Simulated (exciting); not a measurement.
# Electron–core-hole interaction in the K L₂,₃ spectrum of KBr

Aim: the K L₂,₃ absorption edge of KBr with the electron–hole interaction treated explicitly, and what each term of the kernel does.

Main program and level: exciting sodium; X-ray absorption, core-level Bethe-Salpeter equation, exchange and statically screened direct term, Tamm-Dancoff, all-electron LAPW+lo LDA, spinor conduction states.

## (1) Set-up

It takes space group Fm-3m (No. 225, cubic). The conventional cell has a = 6.600 Å, b = 6.600 Å, c = 6.600 Å, α = 90.00°, β = 90.00°, γ = 90.00°. Nearest to Br lie 6 K at 3.30 Å. Nearest to K lie 6 Br at 3.30 Å. Farther neighbours and most contacts between anions are not listed.

As a file:

```
Br K
1.0
     0.00000    3.30000    3.30000
     3.30000    0.00000    3.30000
     3.30000    3.30000    0.00000
Br K
1 1
Direct
  0.50000 0.50000 0.50000
  0.00000 0.00000 0.00000
```

Differences between curves are given as r.m.s. difference over r.m.s. height.

## (2) The self-consistent potential

The species files are the program's own, with muffin-tin radii set in the input.

File input.xml:

```
<input>
  <title>KBr</title>
  <structure speciespath="." autormt="false" epslat="1.0e-5">
    <crystal>
      <basevect>0.0000000000 6.2360962101 6.2360962101</basevect>
      <basevect>6.2360962101 0.0000000000 6.2360962101</basevect>
      <basevect>6.2360962101 6.2360962101 0.0000000000</basevect>
    </crystal>
    <species speciesfile="Br.xml" rmt="2.300">
      <atom coord="0.5000000000 0.5000000000 0.5000000000"/>
    </species>
    <species speciesfile="K.xml" rmt="2.464">
      <atom coord="0.0000000000 0.0000000000 0.0000000000"/>
    </species>
  </structure>
  <groundstate do="fromscratch" xctype="LDA_PW" ngridk="4 4 4" rgkmax="7" gmaxvr="14" nempty="8" swidth="0.001" maxscl="100" epsengy="1e-5">
    <spin spinorb="true"/>
  </groundstate>
</input>
```

The run is started by

```
$ OMP_NUM_THREADS=1 mpirun -n 8 exciting
```

Numbers of over 12 decimals in the logs are rounded to 6 here.

Log:

```text
EXCITING SODIUM started
********************************************************************************
* Ground-state run starting from atomic densities                              *
********************************************************************************
+ Starting initialization                                                      +
[... lattice and species ...]
 Spin treatment                             :    spin-polarised
 Spin-orbit coupling is included
[...]
+ Self-consistent loop stopped                                                 +
 STATE.OUT is written
********************************************************************************
* Groundstate module stopped                                                   *
********************************************************************************
 Total time spent (seconds)                 :        37.15
- CAUTION! Warnings have been written in file WARNING.OUT !                    -
| EXCITING SODIUM stopped                                                      =
[key lines of the parts left out:]
Total energy                               :     -3204.11156823
Fermi energy                               :        -0.02660727
```

The job ended after 39 s (8 MPI ranks of Arm Neoverse V1, shared host).

The warnings file holds hints only, no warning.

The mesh shows a gap of 3.87 eV. Core levels (Dirac, from the valence top):

| atom | level | energy (eV) |
| --- | --- | --- |
| Br | 2s1/2 | -1721.3 |
| Br | 2p1/2 | -1550.7 |
| Br | 2p3/2 | -1503.3 |
| Br | 3s1/2 | -228.7 |
| Br | 3p1/2 | -169.3 |
| Br | 3p3/2 | -162.5 |
| K | 1s1/2 | -3503.6 |
| K | 2s1/2 | -344.6 |
| K | 2p1/2 | -274.3 |
| K | 2p3/2 | -271.4 |

## (3) A richer basis for the empty states

Each species file gets more local orbitals, built from u and its energy derivative at 0.15 Ha and u at 0.9 Ha.

input.xml is that of step 2.

File SPECIES.xml, added lines:

```
<lo l="L">  <!-- L = 0, 1, 2 -->
  <wf matchingOrder="0" trialEnergy="0.1500" searchE="false"/>
  <wf matchingOrder="1" trialEnergy="0.1500" searchE="false"/>
  <wf matchingOrder="0" trialEnergy="0.9000" searchE="false"/>
</lo>
```

The run is started by

```
$ OMP_NUM_THREADS=1 mpirun -n 8 exciting
```

Log:

```text
EXCITING SODIUM started
********************************************************************************
* Ground-state run starting from atomic densities                              *
********************************************************************************
+ Starting initialization                                                      +
[... lattice and species ...]
 Spin treatment                             :    spin-polarised
 Spin-orbit coupling is included
[...]
+ Self-consistent loop stopped                                                 +
 STATE.OUT is written
********************************************************************************
* Groundstate module stopped                                                   *
********************************************************************************
 Total time spent (seconds)                 :        35.97
- CAUTION! Warnings have been written in file WARNING.OUT !                    -
| EXCITING SODIUM stopped                                                      =
[key lines of the parts left out:]
Total energy                               :     -3204.11193028
Fermi energy                               :        -0.02631970
```

It took 38 s on 8 MPI ranks.

Against the first ground state the total energy moves by -5 meV an atom and the gap by -0.01 eV.

## (4) Screening, kernels and BSE for K atom 2

The absorber has 6 Br at 3.30 Å (octahedral, site symmetry m-3m).

Edit input.xml of step 3 so:

```diff
@@ -15,5 +15,21 @@
   </structure>
-  <groundstate do="fromscratch" xctype="LDA_PW" ngridk="4 4 4" rgkmax="7" gmaxvr="14" nempty="8" swidth="0.001" maxscl="100" epsengy="1e-5">
+  <groundstate do="skip" xctype="LDA_PW" ngridk="4 4 4" rgkmax="7" gmaxvr="14" nempty="8" swidth="0.001" maxscl="100" epsengy="1e-5">
     <spin spinorb="true"/>
   </groundstate>
+  <xs xstype="BSE" ngridk="2 2 2" ngridq="2 2 2" vkloff="0.097 0.273 0.493" rgkmax="7" nempty="21" gqmax="4.5" lmaxapwwf="5" lmaxemat="3" broad="0.00919" tevout="true">
+    <energywindow intv="9.676 10.737" points="346"/>
+    <screening screentype="full" nempty="57"/>
+    <BSE xas="true" xasspecies="2" xasatom="1" xasedge="L23" bsetype="singlet" nstlxas="1 34"/>
+    <qpointset>
+      <qpoint>0 0 0</qpoint>
+    </qpointset>
+    <plan>
+      <doonly task="xsgeneigvec"/>
+      <doonly task="writepmatxs"/>
+      <doonly task="scrgeneigvec"/>
+      <doonly task="scrwritepmat"/>
+      <doonly task="screen"/>
+      <doonly task="scrcoulint"/>
+    </plan>
+  </xs>
 </input>
```

File input.xml for the exchange start (cutoff and plan only):

```
  gqmax="4.4"
  <plan>
    <doonly task="exccoulint"/>
  </plan>
```

File input.xml for the last start (plan only):

```
  <plan>
    <doonly task="bse"/>
  </plan>
```

The run is started by

```
$ OMP_NUM_THREADS=1 mpirun -n 8 exciting
$ OMP_NUM_THREADS=1 mpirun -n 8 exciting
$ OMP_NUM_THREADS=8 exciting
```

Log:

```text
| EXCITING SODIUM started for task xsgeneigvec ( 301)                          =
One-shot GS runs for BSE calculations
One-shot GS runs for k+qmt/2 grids
Info(xsgeneigvec): Generating eigenvectors for Q-point      1
Info(xsgeneigvec): Generation of eigenvectors finished
| EXCITING SODIUM started for task writepmatxs ( 320)                          =
Info(writepmatxs): Momentum matrix elements finished
| EXCITING SODIUM started for task scrgeneigvec ( 401)                         =
One-shot GS runs for BSE calculations
One-shot GS runs for k+qmt/2 grids
[...]
Info(setup_bse_block): Setting up RR part of hamiltonian
Info(setup_bse_block): Singlet spin state
Info(bse): Diagonalizing RR Hamiltonian (TDA)
Info(bse): Invoking Lapack routine ZHEEVR
      1632 eigen solutions found in the interval:
         i1=       1 i2=    1632
Info(bse): Writing excition energies and oscillator strengths to text file.
Info(makespectrum_dist): Making spectrum using formula for coupling with time reversed AR basis.
Info(makespectrum_dist): Using formalism for vanishing momentum transfer.
Info(writederived): Writing quantities derived from the macroscopic dielectric function.
Info(bselauncher): Spectrum finished for iqmt=  1
Info(bselauncher): All done for BSE type singlet
```

Elapsed: 37 min, on 8 MPI ranks.

WARNINGS.OUT says: Warning(modbse): BSE calculation of spin-unpolarized systems is experimental.

Wall time by task: xsgeneigvec 4.6 s, writepmatxs 3.3 s, scrgeneigvec 3.5 s, scrwritepmat 1.9 s, screen 46 s, scrcoulint 19 s, exccoulint 36 min, bse 2.4 s.

The K L₂,₃ spectrum of K atom 2 (energy from the Kohn–Sham onset, core level to the lowest empty state found on the meshes used, 275.29 eV; the ground-state mesh sets it, and the shifted mesh has its lowest transition 1.03 eV above it; Im ε scaled to the maximum of the singlet run; cut below the end of the band set):

| E (eV) | Im ε |
| --- | --- |
| -4.00 | 0.01 |
| -3.75 | 0.02 |
| -3.50 | 0.02 |
| -3.25 | 0.03 |
| -3.00 | 0.03 |
| -2.75 | 0.05 |
| -2.50 | 0.07 |
| -2.25 | 0.12 |
| -2.00 | 0.24 |
| -1.75 | 0.36 |
| -1.50 | 0.49 |
| -1.25 | 0.90 |
| -1.00 | 0.80 |
| -0.75 | 0.35 |
| -0.50 | 0.17 |
| -0.25 | 0.12 |
| 0.00 | 0.10 |
| 0.25 | 0.10 |
| 0.50 | 0.12 |
| 0.75 | 0.20 |
| 1.00 | 0.38 |
| 1.25 | 0.44 |
| 1.50 | 0.67 |
| 1.75 | 0.66 |
| 2.00 | 0.40 |
| 2.25 | 0.23 |
| 2.50 | 0.14 |
| 2.75 | 0.11 |
| 3.00 | 0.10 |
| 3.25 | 0.09 |
| 3.50 | 0.08 |
| 3.75 | 0.09 |
| 4.00 | 0.10 |
| 4.25 | 0.10 |
| 4.50 | 0.10 |
| 4.75 | 0.11 |
| 5.00 | 0.11 |
| 5.25 | 0.10 |
| 5.50 | 0.08 |
| 5.75 | 0.07 |
| 6.00 | 0.06 |
| 6.25 | 0.06 |
| 6.50 | 0.05 |
| 6.75 | 0.05 |
| 7.00 | 0.05 |
| 7.25 | 0.05 |
| 7.50 | 0.07 |
| 7.75 | 0.09 |
| 8.00 | 0.10 |
| 8.25 | 0.08 |
| 8.50 | 0.06 |
| 8.75 | 0.05 |
| 9.00 | 0.05 |
| 9.25 | 0.05 |
| 9.50 | 0.04 |
| 9.75 | 0.04 |
| 10.00 | 0.06 |
| 10.25 | 0.07 |
| 10.50 | 0.09 |
| 10.75 | 0.12 |
| 11.00 | 0.10 |
| 11.25 | 0.08 |
| 11.50 | 0.07 |
| 11.75 | 0.07 |
| 12.00 | 0.06 |
| 12.25 | 0.04 |
| 12.50 | 0.04 |
| 12.75 | 0.04 |
| 13.00 | 0.05 |
| 13.25 | 0.06 |
| 13.50 | 0.06 |
| 13.75 | 0.06 |
| 14.00 | 0.05 |
| 14.25 | 0.04 |
| 14.50 | 0.04 |

Maxima (height): -1.1 eV (1.00), 1.6 eV (0.74), 7.9 eV (0.10) and 10.8 eV (0.12).

The Hamiltonian has 1632 rows. The lowest groups of eigenvalues and the brightest ones, on the scale above (the program counts from the shifted mesh's onset, 1.03 eV higher). Core spinors bring spin-forbidden partners, so dark means forbidden by spin or by symmetry, and the shifted mesh splits states that symmetry would keep together:

| energy (eV) | states within 10 meV | relative strength |
| --- | --- | --- |
| -2.167 | 1 | dark |
| -2.136 | 1 | 0.013 |
| -2.100 | 2 | 0.058 |
| -2.045 | 4 | 0.0012 |
| -2.033 | 3 | 0.010 |
| -2.003 | 2 | 0.0011 |
| -1.221 | 1 | 1.00 |
| -1.178 | 1 | 0.80 |
| -1.124 | 1 | 0.98 |
| -1.036 | 1 | 0.48 |
| 1.023 | 2 | 0.41 |
| 1.600 | 1 | 0.43 |
| 1.642 | 1 | 0.62 |

## (5) Independent particles

Edit input.xml of step 4 so:

```diff
@@ -21,3 +21,3 @@
     <screening screentype="full" nempty="57"/>
-    <BSE xas="true" xasspecies="2" xasatom="1" xasedge="L23" bsetype="singlet" nstlxas="1 34"/>
+    <BSE xas="true" xasspecies="2" xasatom="1" xasedge="L23" bsetype="IP" nstlxas="1 34"/>
     <qpointset>
@@ -26,8 +26,3 @@
     <plan>
-      <doonly task="xsgeneigvec"/>
-      <doonly task="writepmatxs"/>
-      <doonly task="scrgeneigvec"/>
-      <doonly task="scrwritepmat"/>
-      <doonly task="screen"/>
-      <doonly task="scrcoulint"/>
+      <doonly task="bse"/>
     </plan>
```

The run is started by

```
$ OMP_NUM_THREADS=8 exciting
```

Log:

```text
| EXCITING SODIUM started for task bse ( 445)                                  =
Info(bselauncher): Init time:    0.543189
Info(bselauncher): Setting up and diagonalizing BSE Hamiltonian.
Info(bselauncher): Using momentum transfer vectors from list :   1 to  1
Info(bselauncher): Distributing qmt-points over   1 processes.
Info(bselauncher): BSE type: IP
Info(bselauncher): Momentum transfer list index: iqmt=  1
Info(bselauncher): Momentum transfer: vqmtl=   0.000   0.000   0.000
Info(bse): Inspecting occupations...
Info(setranges_modxs): Number of non-reduced k-points:        8
[...]
highest unoccupied state:  60
  Opening gap with a scissor of:      0.000/H      0.000/eV
Info(select_transitions): Number of participating transitions:    1632
Info(bse): Selecting transitions...
Info(bse):bsegap (eV):   276.322399
Info(bse): IP requested, nothing much to do
Info(bse): Writing excition energies and oscillator strengths to text file.
Info(makespectrum_dist): Making spectrum using formula for coupling with time reversed AR basis.
Info(makespectrum_dist): Using formalism for vanishing momentum transfer.
Info(writederived): Writing quantities derived from the macroscopic dielectric function.
Info(bselauncher): Spectrum finished for iqmt=  1
Info(bselauncher): All done for BSE type IP
```

Run time: 1.5 s. Hardware: 8 threads.

Maxima (height): 5.6 eV (0.25), 6.9 eV (0.31), 7.9 eV (0.32), 10.0 eV (0.33) and 13.6 eV (0.28); 2 lower ones aren't listed. The spectrum differs from the singlet run by 108 % r.m.s. The highest maximum lies at 10.0 eV (0.33), against -1.1 eV (1.00).

## (6) Exchange alone

Edit input.xml of step 5 so:

```diff
@@ -21,3 +21,3 @@
     <screening screentype="full" nempty="57"/>
-    <BSE xas="true" xasspecies="2" xasatom="1" xasedge="L23" bsetype="IP" nstlxas="1 34"/>
+    <BSE xas="true" xasspecies="2" xasatom="1" xasedge="L23" bsetype="RPA" nstlxas="1 34"/>
     <qpointset>
```

The run is started by

```
$ OMP_NUM_THREADS=8 exciting
```

Log:

```text
| EXCITING SODIUM started for task bse ( 445)                                  =
Info(bselauncher): Init time:    0.551358
Info(bselauncher): Setting up and diagonalizing BSE Hamiltonian.
Info(bselauncher): Using momentum transfer vectors from list :   1 to  1
Info(bselauncher): Distributing qmt-points over   1 processes.
Info(bselauncher): BSE type: RPA
Info(bselauncher): Momentum transfer list index: iqmt=  1
Info(bselauncher): Momentum transfer: vqmtl=   0.000   0.000   0.000
Info(bse): Inspecting occupations...
Info(setranges_modxs): Number of non-reduced k-points:        8
[...]
Info(setup_bse_block): Setting up RR part of hamiltonian
Info(setup_bse_block): Using RPA approximation
Info(bse): Diagonalizing RR Hamiltonian (TDA)
Info(bse): Invoking Lapack routine ZHEEVR
      1632 eigen solutions found in the interval:
         i1=       1 i2=    1632
Info(bse): Writing excition energies and oscillator strengths to text file.
Info(makespectrum_dist): Making spectrum using formula for coupling with time reversed AR basis.
Info(makespectrum_dist): Using formalism for vanishing momentum transfer.
Info(writederived): Writing quantities derived from the macroscopic dielectric function.
Info(bselauncher): Spectrum finished for iqmt=  1
Info(bselauncher): All done for BSE type RPA
```

Run time: 3 s. Hardware: 8 threads.

Maxima (height): 5.7 eV (0.16), 7.0 eV (0.20), 8.1 eV (0.27), 10.2 eV (0.32) and 13.8 eV (0.36). Against the independent-particle run the r.m.s. difference is 32 %. The highest maximum lies at 13.8 eV (0.36), against 10.0 eV (0.33).

## (7) Direct term alone

Edit input.xml of step 6 so:

```diff
@@ -21,3 +21,3 @@
     <screening screentype="full" nempty="57"/>
-    <BSE xas="true" xasspecies="2" xasatom="1" xasedge="L23" bsetype="RPA" nstlxas="1 34"/>
+    <BSE xas="true" xasspecies="2" xasatom="1" xasedge="L23" bsetype="triplet" nstlxas="1 34"/>
     <qpointset>
```

The run is started by

```
$ OMP_NUM_THREADS=8 exciting
```

Log:

```text
| EXCITING SODIUM started for task bse ( 445)                                  =
Info(bselauncher): Init time:    0.545299
Info(bselauncher): Setting up and diagonalizing BSE Hamiltonian.
Info(bselauncher): Using momentum transfer vectors from list :   1 to  1
Info(bselauncher): Distributing qmt-points over   1 processes.
Info(bselauncher): BSE type: triplet
Info(bselauncher): Momentum transfer list index: iqmt=  1
Info(bselauncher): Momentum transfer: vqmtl=   0.000   0.000   0.000
Info(bse): Inspecting occupations...
[...]
Info(setup_bse_block): Setting up RR part of hamiltonian
Info(setup_bse_block): Triplet spin state
Info(bse): Diagonalizing RR Hamiltonian (TDA)
Info(bse): Invoking Lapack routine ZHEEVR
      1632 eigen solutions found in the interval:
         i1=       1 i2=    1632
Info(bse): Writing excition energies and oscillator strengths to text file.
Info(makespectrum_dist): Making spectrum using formula for coupling with time reversed AR basis.
Info(makespectrum_dist): Using formalism for vanishing momentum transfer.
Info(writederived): Writing quantities derived from the macroscopic dielectric function.
Info(bselauncher): Spectrum finished for iqmt=  1
Info(bselauncher): All done for BSE type triplet
```

Run time: 3 s. Hardware: 8 threads.

Maxima (height): -2.1 eV (1.22), 0.9 eV (0.52) and 10.7 eV (0.09). The spectrum differs from the singlet run by 91 % r.m.s. Moving the earlier curve by -0.7 eV leaves 45 %. The highest maximum lies at -2.1 eV (1.22), against -1.1 eV (1.00).

(Part 1 of 2 ends here.)

[Banner, clock and machine lines of the logs are left out without a mark of their own.]

[Logs are printed without paths, hosts, clocks, repeated set-up lines and the standing remarks that a program may print on its own settings, such as how far it seeks lower states.]

[Hosts, paths, dates, database ids (printed as entryN), source tags and the programs' standing remarks are cut or masked in the printed files.]
